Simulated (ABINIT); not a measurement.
# Penn-model estimate of the in-plane electronic dielectric constant of wurtzite MgTe

I want to know whether the main absorption peak of wurtzite MgTe is enough to guess its electronic dielectric constant. The square root of that constant is the refractive index well below the absorption edge, so a one-line estimate from a peak position would be handy. I have a full sum over transitions to hold it against, and I can also turn the question round and ask which single gap would give the full result.

## From a spectrum to one gap

The Kramers-Kronig relation at zero frequency and the f-sum rule are

$$\varepsilon_1(0)=1+\frac{2}{\pi}\int_0^\infty\frac{\varepsilon_2(\omega)}{\omega}\,d\omega,\qquad \int_0^\infty\omega\,\varepsilon_2(\omega)\,d\omega=\frac{\pi}{2}\,\omega_p^2 .$$

I let $\omega_p$ count all valence electrons and leave the cores out, since they respond only at much higher energies. The drastic step is to put the whole strength at one energy $E$. The sum rule then fixes its weight, and

$$\varepsilon=1+\left(\frac{\hbar\omega_p}{E}\right)^2 .$$

Penn's model replaces the crystal by nearly free electrons with one gap on a spherical zone boundary. Electrons deep inside the sphere need more than the gap energy to be excited, which lowers the response by a factor $A$:

$$\varepsilon=1+A\left(\frac{\hbar\omega_p}{E}\right)^2,\qquad A=1-x+\frac{x^2}{3},\qquad x=\frac{E}{4E_F}.$$

For a gap small against the Fermi energy, $A$ goes to one and the single oscillator returns.

For $E$ I take the highest peak of the computed $\varepsilon_2$, because the least direct gap marks only the onset of absorption. The cell is a measured one; starting structures for one or more of the runs came from the Crystallography Open Database.

| quantity | symbol | value | unit | origin |
| --- | --- | --- | --- | --- |
| volume of the cell | $V$ | 129.7 | Å³ | from the cell |
| valence electrons in the cell: 2 Te × 6 + 2 Mg × 2 | $N$ | 16 | – | counted from the periodic table |
| origin of the cell | $\text{cell}$ | measured (diffraction) | – | structure |
| k-point mesh of the calculation | $\mathbf{k}$ | 8×8×5 | – | setting of the run |
| Lorentzian broadening of the spectrum | $\eta$ | 0.05 | eV | setting of the run |
| photon energy of the highest peak of ε₂ (field in the xy plane) | $E_2$ | 4.455 | eV | computed [1] |
| least direct gap | $E_{g}^{dir}$ | 2.546 | eV | computed [2] |
| electronic dielectric constant, sum over all computed transitions (field in the xy plane) | $\varepsilon_\infty$ | 5.960 | – | computed [1] |

[1] Computed: ABINIT 10.8.3, DFT, PBE, plane waves with norm-conserving potentials (PseudoDojo), scalar-relativistic, independent-particle linear optical response without local fields.

[2] Computed: ABINIT 10.8.3, DFT, PBE, plane waves with norm-conserving potentials (PseudoDojo), scalar-relativistic, ground state, bands on a dense mesh and velocity matrix elements.

Constants: $\hbar^2/2m_0$ = 3.81 eV Å²; $e^2/4\pi\varepsilon_0$ = 14.4 eV Å.

## The estimate

The valence-electron density is

$$n=\frac{N}{V}=\frac{16}{129.7\ \text{Å}^3}=0.1234\ \text{Å}^{-3}.$$

With $\hbar^2/2m_0$ in eV Å² and $e^2/4\pi\varepsilon_0$ in eV Å, the plasma energy comes out directly in eV:

$$\hbar\omega_p=\sqrt{8\pi n\,\frac{e^2}{4\pi\varepsilon_0}\,\frac{\hbar^2}{2m_0}}=\sqrt{8\pi\times0.1234\times14.4\times3.81}\ \text{eV}=13.04\ \text{eV}.$$

The Fermi sphere of the same density has

$$k_F=(3\pi^2n)^{1/3}=(3\pi^2\times0.1234)^{1/3}\ \text{Å}^{-1}=1.540\ \text{Å}^{-1},$$

$$E_F=\frac{\hbar^2k_F^2}{2m_0}=3.81\times1.540^2\ \text{eV}=9.036\ \text{eV}.$$

With the peak energy $E_2$ as the gap,

$$x=\frac{4.455}{4\times9.036}=0.1233,\qquad A=1-0.1233+\frac{0.1233^2}{3}=0.8818.$$

The single oscillator gives

$$\varepsilon_{1\mathrm{osc}}=1+\left(\frac{13.04}{4.455}\right)^2=9.568,$$

and Penn's factor brings this down to

$$\varepsilon_{\mathrm{Penn}}=1+0.8818\left(\frac{13.04}{4.455}\right)^2=8.555.$$

## The gap that would be needed

Now I put in the computed $\varepsilon_\infty$ and solve for the gap, first with one oscillator:

$$E_P=\frac{\hbar\omega_p}{\sqrt{\varepsilon_\infty-1}}=\frac{13.04\ \text{eV}}{\sqrt{5.960-1}}=5.855\ \text{eV}.$$

This is no prediction, as the answer went in. It is a mean transition energy: dividing the two integrals above shows that $1/E_P^2$ is the average of $1/(\hbar\omega)^2$ with weight $\omega\varepsilon_2$. It lies well above the absorption onset:

$$\frac{E_P}{E_g^{dir}}=\frac{5.855}{2.546}=2.30.$$

If Penn's factor is kept, the gap must satisfy $E=\sqrt{A}\,E_P$, with $A$ taken at $E$ itself. Starting from $E_P$, I find $A\approx0.85$ and $E\approx5.4$ eV; a second round gives $A\approx0.86$ and leaves the gap at about 5.4 eV. That is the gap which reproduces the full calculation in Penn's own formula.

| quantity | this estimate | held against | unit | estimate less reference |
| --- | --- | --- | --- | --- |
| dielectric constant by Penn's model, against the program's sum over transitions (independent particles, no local fields) | 8.555 | 5.960 (a) | – | +2.59 (+44 %) |
| average gap against the position of the highest ε₂ peak | 5.855 | 4.455 (a) | eV | +1.40 (+31 %) |

(a) Full calculation, as in [1].

## Weighing the miss

The reference is a sum over independent-particle transitions in PBE bands, not a measurement. The peak comes from the same bands, so what is tested is the one-gap shape of the spectrum and not the functional. The two lines of the comparison show one discrepancy twice: the peak lies too low to stand for the mean. In the refractive index the excess is about 20 %, so the peak alone gives only a rough first guess, too coarse for optical design.

The position of the peak is itself uncertain. On a finite mesh with narrow broadening $\varepsilon_2$ is spiky, and its highest point can move by some tenths of an eV. Since $\varepsilon-1$ falls slightly faster than $E^{-2}$, a shift of 0.3 eV changes the estimate by about 1, in either direction. Removing the whole miss would take a shift of about 1 eV, so sampling alone is an unlikely explanation.

The deep Te 5s electrons are a stronger candidate. They are 4 of the 16 electrons in $N$, yet they lie far below the p-like valence bands and respond little at low frequency. Dropping them altogether, with $A$ held fixed, would take a quarter off $\varepsilon_{\mathrm{Penn}}-1=7.555$, or roughly 1.9 of the excess of 2.59. I read this as an upper limit, for two reasons. $A$ already allows in part for deep electrons, and the strength of s-to-p transitions blocked by filled p states is passed on to the p electrons through the sum rule.

The remainder I assign to p-like valence electrons whose transitions lie above the peak. Absorption between the onset and the peak works the other way and offsets part of this. The reference also lacks a small high-energy contribution, because its sum ends with the last empty band; including it would narrow the miss slightly.

The isotropic model gives one number for all field directions, whereas wurtzite is uniaxial, so it cannot say how the in-plane constant differs from the one along the axis. Nor does the comparison settle how close 5.960 is to the real crystal: the calculation omits both the self-energy, which would lower the static response, and the electron-hole attraction, which would raise it.

Measured cost of this study's runs, whether or not they are used above (ABINIT, PBE, MgTe, 4 atoms, k-mesh 8×8×5, cutoff 90 Ry), on shared hosts:

| run | hardware | wall time |
| --- | --- | --- |
| SCF | 4 MPI ranks of Intel Xeon Platinum 8559C (Emerald Rapids) | 6.2 min |
| optical spectrum | 4 threads of Intel Xeon Platinum 8559C (Emerald Rapids) | 1.1 s |

Each time is that of one step. Some steps read the files of earlier runs, which need not all be listed here.
